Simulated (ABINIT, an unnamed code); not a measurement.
## K2LiGaF6 (Fm-3m): changed settings of a GW run in ABINIT

What do changed inputs do to GW on K2LiGaF6 (Fm-3m)?

Method: PBEsol and many-body steps on it, plane waves, in ABINIT 10.8.3.

## Step 1: The structure

Symmetry: Fm-3m, No. 225, cubic system. The conventional cell has a = 8.108 Å, b = 8.108 Å, c = 8.108 Å, α = 90.00°, β = 90.00°, γ = 90.00°. Nearest to K lie 12 F at 2.87 Å. Li has 6 F at 2.12 Å nearest. Nearest to Ga lie 6 F at 1.93 Å. Nearest to F lie 1 Ga at 1.93 Å and 1 Li at 2.12 Å and 4 K at 2.87 Å. Farther neighbours and most contacts between anions are not listed.

Structure file:

```cif
data_structure
_symmetry_space_group_name_H-M 'Fm-3m'
_symmetry_Int_Tables_number 225
_cell_length_a 8.1084
_cell_length_b 8.1084
_cell_length_c 8.1084
_cell_angle_alpha 90.000
_cell_angle_beta 90.000
_cell_angle_gamma 90.000
_cell_volume 533.10
loop_
_atom_site_label
_atom_site_type_symbol
_atom_site_symmetry_multiplicity
_atom_site_Wyckoff_symbol
_atom_site_fract_x
_atom_site_fract_y
_atom_site_fract_z
_atom_site_occupancy
K1 K 8 c 0.25000 0.25000 0.75000 1
Li1 Li 4 b 0.50000 0.00000 0.00000 1
Ga1 Ga 4 a 0.00000 0.00000 0.00000 1
F1 F 24 e 0.23849 0.00000 0.00000 1
```

The cell and positions are those that the Materials Project relaxed with its own functionals (PBE, PBE+U or r2SCAN), kept fixed.

## Step 2: Screening, 2×2×2 mesh, 130 bands, screening to 114.3 eV

This step: ABINIT 10.8.3; RPA screening on PBEsol, plane waves, norm-conserving pseudopotentials.

The RPA dielectric matrix is built and inverted for each q.

Contents of run.abi:

```
acell 3*1.0 Angstrom
rprim 
  -0.000000000000 4.054210000000 4.054210000000
  4.054210000000 -0.000000000000 4.054210000000
  4.054210000000 4.054210000000 -0.000000000000
ntypat 4
znucl 19 3 31 9
natom 10
typat 1 1 2 3 4 4 4 4 4 4
xred 
  0.750000000000 0.750000000000 0.750000000000
  0.250000000000 0.250000000000 0.250000000000
  0.500000000000 0.500000000000 0.500000000000
  0.000000000000 0.000000000000 0.000000000000
  0.761506000000 0.238494000000 0.238494000000
  0.238494000000 0.238494000000 0.761506000000
  0.238494000000 0.761506000000 0.761506000000
  0.238494000000 0.761506000000 0.238494000000
  0.761506000000 0.238494000000 0.761506000000
  0.761506000000 0.761506000000 0.238494000000
pp_dirpath "pseudos"
pseudos "K.upf, Li.upf, Ga.upf, F.upf"
ecut 45
ngkpt 2 2 2
nshiftk 1
shiftk 0 0 0
kptopt 1
chksymbreak 0
istwfk *1
occopt 1
irdwfk 1
optdriver 3
nband 130
ecuteps 4.2
inclvkb 2
awtr 1
symchi 1
indata_prefix "in"
outdata_prefix "out"
tmpdata_prefix "tmp"
```

On the command line:

```console
OMP_NUM_THREADS=1 mpirun -n 4 abinit run.abi > log
```

Log:

```text
.Version 10.8.3 of ABINIT. v10.8.2 released Aug 2026.

 Symmetries : space group Fm -3 m (#225); Bravais cF (face-center cubic)
[... echo of the input left out ...]
== DATASET  1 ==================================================================
-   mpi_nproc: 4, omp_nthreads: 1 (-1 if OMP is not activated)

--- !DatasetInfo
iteration_state: {dtset: 1, }
dimensions: {natom: 10, nkpt: 3, mband: 130, nsppol: 1, nspinor: 1, nspden: 1, mpw: 12986, }
cutoff_energies: {ecut:  45.0, pawecutdg:  -1.0, }
electrons: {nelect:   8.40000000E+01, charge:   0.00000000E+00, occopt:   1.00000000E+00, tsmear:   1.00000000E-02, }

 SCREENING: Calculation of the susceptibility and dielectric matrices

 Based on a program developped by R.W. Godby, V. Olevano, G. Onida, and L. Reining.
 Incorporated in ABINIT by V. Olevano, G.-M. Rignanese, and M. Torrent.
.Using double precision arithmetic ; gwpc =  8

[... cell and pseudopotentials left out ...]
--------------------------------------------------------------------------------

 ==== K-mesh for the wavefunctions ====
 Number of points in the irreducible wedge :     3
[... list of points left out ...]
 Together with 48 symmetry operations and time-reversal symmetry
 yields     8 points in the full Brillouin Zone.

 ==== Q-mesh for the screening function ====
 Number of points in the irreducible wedge :     3
[... list of points left out ...]
 Together with 48 symmetry operations and time-reversal symmetry
 yields     8 points in the full Brillouin Zone.

 setmesh: FFT mesh size selected  =    45x   45x   45
          total number of points  =        91125

 vcoul_init : cutoff-mode = AUXILIARY_FUNCTION
 q-points for optical limit:   1
     1)      0.000010    0.000020    0.000030

- screening: taking advantage of time-reversal symmetry
- Maximum band index for partially occupied states nbvw = 42
- Remaining bands to be divided among processors   nbcw = 88
- Number of bands treated by each node ~22

 Number of electrons calculated from density =   84.0000; Expected =   84.0000
 average of density, n =  0.093397
 r_s =    1.3673
 omega_plasma =   29.4797 [eV]

 calculating chi0 at frequencies [eV] :
  1    0.000000E+00    0.000000E+00
  2    0.000000E+00    2.947967E+01

--------------------------------------------------------------------------------
  q-point number  1        q = ( 0.000000, 0.000000, 0.000000) [r.l.u.]
--------------------------------------------------------------------------------
[... chi0 elements left out ...]
 For q-point:  0.000010 0.000020 0.000030
  dielectric constant =   2.0873
  dielectric constant without local fields =   2.2601

  Average fulfillment of the sum rule on Im[epsilon] for q-point    1 :     32.37  [%]
[... wings left out ...]
  q-point number  2        q = ( 0.500000, 0.000000, 0.000000) [r.l.u.]
--------------------------------------------------------------------------------
[... chi0 elements left out ...]
  Average fulfillment of the sum rule on Im[epsilon] for q-point    2 :     36.95  [%]

 [... 1 further q-points ...]
```

It took 56 s on 4 MPI ranks of Intel Xeon Platinum 8375C at 2.90GHz (Ice Lake), shared host; peak memory 2.3 GiB.

This step gave:

```yaml
eps_infinity_with_local_fields_on_this_mesh_along_the_program_s_q_direction: 2.087
the_same_without_local_fields: 2.260
plasma_frequency: 29.48 eV
plane_waves_in_the_screening_matrix: 339
```

Local fields lower ε∞ by 8 %. On a Γ-centred mesh this coarse the value itself is usually too large, while a short band sum pulls it down.

## Step 3: Base

The self-energy is evaluated for the states that the input lists, and the levels follow from it, in one-shot runs by the linearised quasiparticle equation.

This step: G0W0 on PBEsol, plane waves, norm-conserving pseudopotentials.

run.abi, as its differences from that of step 2:

```diff
@@ -31,8 +31,15 @@
 irdwfk 1
-optdriver 3
+optdriver 4
 nband 130
+gwcalctyp 0
+ecutsigx 45
+symsigma 1
+nkptgw 1
+kptgw 
+  0.0000000000 0.0000000000 0.0000000000
+bdgw 
+  40 46
 ecuteps 4.2
-inclvkb 2
-awtr 1
-symchi 1
+irdscr 1
+ppmodel 1
 indata_prefix "in"
```

Log:

```text
.Version 10.8.3 of ABINIT. v10.8.2 released Aug 2026.

 Symmetries : space group Fm -3 m (#225); Bravais cF (face-center cubic)
[... echo of the input left out ...]
== DATASET  1 ==================================================================
-   mpi_nproc: 4, omp_nthreads: 1 (-1 if OMP is not activated)

--- !DatasetInfo
iteration_state: {dtset: 1, }
dimensions: {natom: 10, nkpt: 3, mband: 130, nsppol: 1, nspinor: 1, nspden: 1, mpw: 12986, }
cutoff_energies: {ecut:  45.0, pawecutdg:  -1.0, }
electrons: {nelect:   8.40000000E+01, charge:   0.00000000E+00, occopt:   1.00000000E+00, tsmear:   1.00000000E-02, }

 SIGMA: Calculation of the GW corrections

 Based on a program developped by R.W. Godby, V. Olevano, G. Onida, and L. Reining.
 Incorporated in ABINIT by V. Olevano, G.-M. Rignanese, and M. Torrent.
.Using double precision arithmetic ; gwpc =  8

[... cell and pseudopotentials left out ...]
--------------------------------------------------------------------------------

 ==== K-mesh for the wavefunctions ====
 Number of points in the irreducible wedge :     3
[... list of points left out ...]
 Together with 48 symmetry operations and time-reversal symmetry
 yields     8 points in the full Brillouin Zone.

 ==== Q-mesh for screening function ====
 Number of points in the irreducible wedge :     3
[... list of points left out ...]
 Together with 48 symmetry operations and time-reversal symmetry
 yields     8 points in the full Brillouin Zone.

 vcoul_init : cutoff-mode = AUXILIARY_FUNCTION
 q-points for optical limit:   1
     1)      0.000010    0.000020    0.000030
 setmesh: FFT mesh size selected  =    72x   72x   72
          total number of points  =       373248

 Number of electrons calculated from density =   84.0000; Expected =   84.0000
 average of density, n =  0.093397
 r_s =    1.3673
 omega_plasma =   29.4797 [eV]

 === KS Band Gaps ===
  >>>> For spin  1
   Minimum direct gap =   6.0157 [eV], located at k-point      :   0.0000  0.0000  0.0000
   Fundamental gap    =   6.0157 [eV], Top of valence bands at :   0.0000  0.0000  0.0000
                                       Bottom of conduction at :   0.0000  0.0000  0.0000
 SIGMA fundamental parameters:
 PLASMON POLE MODEL  1
 number of plane-waves for SigmaX                12939
 number of plane-waves for SigmaC and W            339
 number of plane-waves for wavefunctions         12939
 number of bands                                   130
 number of independent spin polarizations            1
 number of spinorial components                      1
 number of k-points in IBZ                           3
 number of q-points in IBZ                           3
 number of symmetry operations                      48
 number of k-points in BZ                            8
 number of q-points in BZ                            8
 number of frequencies for dSigma/dE                 9
 frequency step for dSigma/dE [eV]                0.25
 number of omega for Sigma on real axis              0
 max omega for Sigma on real axis  [eV]           0.00
 zcut for avoiding poles [eV]                     0.10

 EPSILON^-1 parameters (SCR file):
 dimension of the eps^-1 matrix on file            339
 dimension of the eps^-1 matrix used               339
 number of plane-waves for wavefunctions         12939
 number of bands                                   130
 number of q-points in IBZ                           3
 number of frequencies                               2
 number of real frequencies                          1
 number of imag frequencies                          1

 matrix elements of self-energy operator (all in [eV])

 Perturbative Calculation

--- !SelfEnergy_ee
iteration_state: {dtset: 1, }
kpoint     : [   0.000,    0.000,    0.000, ]
spin       : 1
KS_gap     :    6.016
QP_gap     :   10.145
Delta_QP_KS:    4.129
data: !SigmaeeData |
     Band     E0 <VxcDFT>   SigX SigC(E0)      Z dSigC/dE  Sig(E)    E-E0       E
       40   0.077 -22.688 -30.160   5.262   0.816  -0.226 -24.491  -1.803  -1.726
       41   0.077 -22.688 -30.160   5.262   0.816  -0.226 -24.491  -1.803  -1.726
       42   0.077 -22.688 -30.160   5.262   0.816  -0.226 -24.491  -1.803  -1.726
       43   6.093 -14.056  -9.138  -2.289   0.885  -0.130 -11.730   2.326   8.418
       44   9.949 -11.211  -5.658  -2.600   0.895  -0.117  -8.566   2.644  12.593
       45   9.949 -11.211  -5.658  -2.600   0.895  -0.117  -8.566   2.644  12.593
       46   9.949 -11.211  -5.658  -2.600   0.895  -0.117  -8.566   2.644  12.593

== END DATASET(S) ==============================================================
================================================================================

 -outvars: echo values of variables after computation  --------
           etotal      0.0000000000E+00
            nband         130
             nkpt           3
          spgroup         225
 [... the other variables as echoed above ...]

 Calculation completed.
```

Elapsed: 11 s, on 4 MPI ranks; peak memory 2.2 GiB; 45 s of CPU time.

Numbers from this step:

* G0W0 gap on the points computed: 10.14 eV
* starting gap on the mesh: 6.016 eV
* k of the valence top: 0, 0, 0
* k of the conduction bottom: 0, 0, 0
* Z at the valence top: 0.816
* Z at the conduction bottom: 0.885
* least direct G0W0 gap on the computed points: 10.14 eV

The gap on the mesh goes from 6.02 eV to 10.14 eV, a correction of +4.13 eV.

## Step 4: Broadening of the poles

run.abi, as its differences from that of step 3:

```diff
@@ -44,2 +44,3 @@
 ppmodel 1
+zcut 0.01 eV
 indata_prefix "in"
```

Log:

```text
.Version 10.8.3 of ABINIT. v10.8.2 released Aug 2026.

 Symmetries : space group Fm -3 m (#225); Bravais cF (face-center cubic)
[... echo of the input left out ...]
== DATASET  1 ==================================================================
-   mpi_nproc: 4, omp_nthreads: 1 (-1 if OMP is not activated)

--- !DatasetInfo
iteration_state: {dtset: 1, }
dimensions: {natom: 10, nkpt: 3, mband: 130, nsppol: 1, nspinor: 1, nspden: 1, mpw: 12986, }
cutoff_energies: {ecut:  45.0, pawecutdg:  -1.0, }
electrons: {nelect:   8.40000000E+01, charge:   0.00000000E+00, occopt:   1.00000000E+00, tsmear:   1.00000000E-02, }

 SIGMA: Calculation of the GW corrections

 Based on a program developped by R.W. Godby, V. Olevano, G. Onida, and L. Reining.
 Incorporated in ABINIT by V. Olevano, G.-M. Rignanese, and M. Torrent.
.Using double precision arithmetic ; gwpc =  8

[... cell and pseudopotentials left out ...]
--------------------------------------------------------------------------------

 ==== K-mesh for the wavefunctions ====
 Number of points in the irreducible wedge :     3
[... list of points left out ...]
 Together with 48 symmetry operations and time-reversal symmetry
 yields     8 points in the full Brillouin Zone.

 ==== Q-mesh for screening function ====
 Number of points in the irreducible wedge :     3
[... list of points left out ...]
 Together with 48 symmetry operations and time-reversal symmetry
 yields     8 points in the full Brillouin Zone.

 vcoul_init : cutoff-mode = AUXILIARY_FUNCTION
 q-points for optical limit:   1
     1)      0.000010    0.000020    0.000030
 setmesh: FFT mesh size selected  =    72x   72x   72
          total number of points  =       373248

 Number of electrons calculated from density =   84.0000; Expected =   84.0000
[...]
number of q-points in BZ                            8
 number of frequencies for dSigma/dE                 9
 frequency step for dSigma/dE [eV]                0.25
 number of omega for Sigma on real axis              0
 max omega for Sigma on real axis  [eV]           0.00
 zcut for avoiding poles [eV]                     0.01

 EPSILON^-1 parameters (SCR file):
 dimension of the eps^-1 matrix on file            339
 dimension of the eps^-1 matrix used               339
 number of plane-waves for wavefunctions         12939
 number of bands                                   130
 number of q-points in IBZ                           3
 number of frequencies                               2
 number of real frequencies                          1
 number of imag frequencies                          1

 matrix elements of self-energy operator (all in [eV])

 Perturbative Calculation

--- !SelfEnergy_ee
iteration_state: {dtset: 1, }
kpoint     : [   0.000,    0.000,    0.000, ]
spin       : 1
KS_gap     :    6.016
QP_gap     :   10.145
Delta_QP_KS:    4.129
data: !SigmaeeData |
     Band     E0 <VxcDFT>   SigX SigC(E0)      Z dSigC/dE  Sig(E)    E-E0       E
       40   0.077 -22.688 -30.160   5.262   0.816  -0.226 -24.492  -1.804  -1.727
       41   0.077 -22.688 -30.160   5.262   0.816  -0.226 -24.492  -1.804  -1.727
       42   0.077 -22.688 -30.160   5.262   0.816  -0.226 -24.492  -1.804  -1.727
       43   6.093 -14.056  -9.138  -2.289   0.885  -0.130 -11.730   2.326   8.418
       44   9.949 -11.211  -5.658  -2.600   0.895  -0.117  -8.566   2.644  12.593
       45   9.949 -11.211  -5.658  -2.600   0.895  -0.117  -8.566   2.644  12.593
       46   9.949 -11.211  -5.658  -2.600   0.895  -0.117  -8.566   2.644  12.593

== END DATASET(S) ==============================================================
================================================================================

 -outvars: echo values of variables after computation  --------
           etotal      0.0000000000E+00
            nband         130
             nkpt           3
          spgroup         225
 [... the other variables as echoed above ...]

 Calculation completed.
```

Wall time 11 s (4 MPI ranks); peak memory 2.2 GiB.

This step gave:

```yaml
g0w0_gap_on_the_points_computed: 10.14 eV
starting_gap_on_the_mesh: 6.016 eV
k_of_the_valence_top: 0, 0, 0
k_of_the_conduction_bottom: 0, 0, 0
z_at_the_valence_top: 0.816
z_at_the_conduction_bottom: 0.885
least_direct_g0w0_gap_on_the_computed_points: 10.14 eV
```

Against G0W0 in ABINIT (2×2×2 mesh, 130 bands, screening to 114.3 eV, Godby-Needs plasmon pole), the gap moves by +0.001 eV.

## Step 5: The runs together

Times are wall times on 4 MPI ranks of Intel Xeon Platinum 8375C at 2.90GHz (Ice Lake), shared host, good to a factor of about two. A run's time includes the screening step that it read.

| run | mesh | bands | screening cutoff (eV) | DFT gap (eV) | gap on the mesh (eV) | direct (eV) | ε∞ used | time |
| --- | --- | --- | --- | --- | --- | --- | --- | --- |
| base | 2×2×2 | 130 | 114.3 | 6.016 | 10.144 | 10.144 | 2.09 | 67 s |
| broadening of the poles | 2×2×2 | 130 | 114.3 | 6.016 | 10.145 | 10.145 | 2.09 | 67 s |

## Step 6: Summary of results

```
base                    : 10.144 eV
broadening of the poles : 10.145 eV
known limits            : not at the basis limit; no spin-orbit coupling; coarse k mesh
```

In words: Broadening of the poles: +0.001 eV against base (keys changed: zcut). Bands and cutoff are finite, so the gap is not at the basis limit. The miss can reach some tenths of an eV and take either sign; the mesh is an error of its own. In the G0W0 runs levels were corrected at 1 k point alone, so a gap called «on the mesh» is the least over those, and an edge elsewhere would be missed. The 2×2×2 mesh is coarse for this cell, which bears on the long-range parts of exchange and screening. The many-body steps are scalar-relativistic: spin-orbit coupling is not in them.

[Paths, hosts, dates, memory and timing lines, banners, echoed tables and standing remarks are left out of the program output.]

[Logs are printed without paths, hosts, clocks, repeated set-up lines and the standing remarks that a program may print on its own settings, such as how far it seeks lower states.]

[Runs of the session that timed out or met a known fault of the program may be left out.]

[Hosts, paths, dates, database ids (printed as entryN), source tags and the programs' standing remarks are cut or masked in the printed files.]

[G0W0 gaps are taken among the corrected bands and points alone; a level outside them can change the order at an edge.]

[Where the unnamed code stands beside ABINIT at settings called matched, ABINIT's density can come from a denser mesh and the files from another edition; pairs whose starting gaps differed by over 0.03 eV were left out, so agreement reads better than it is.]
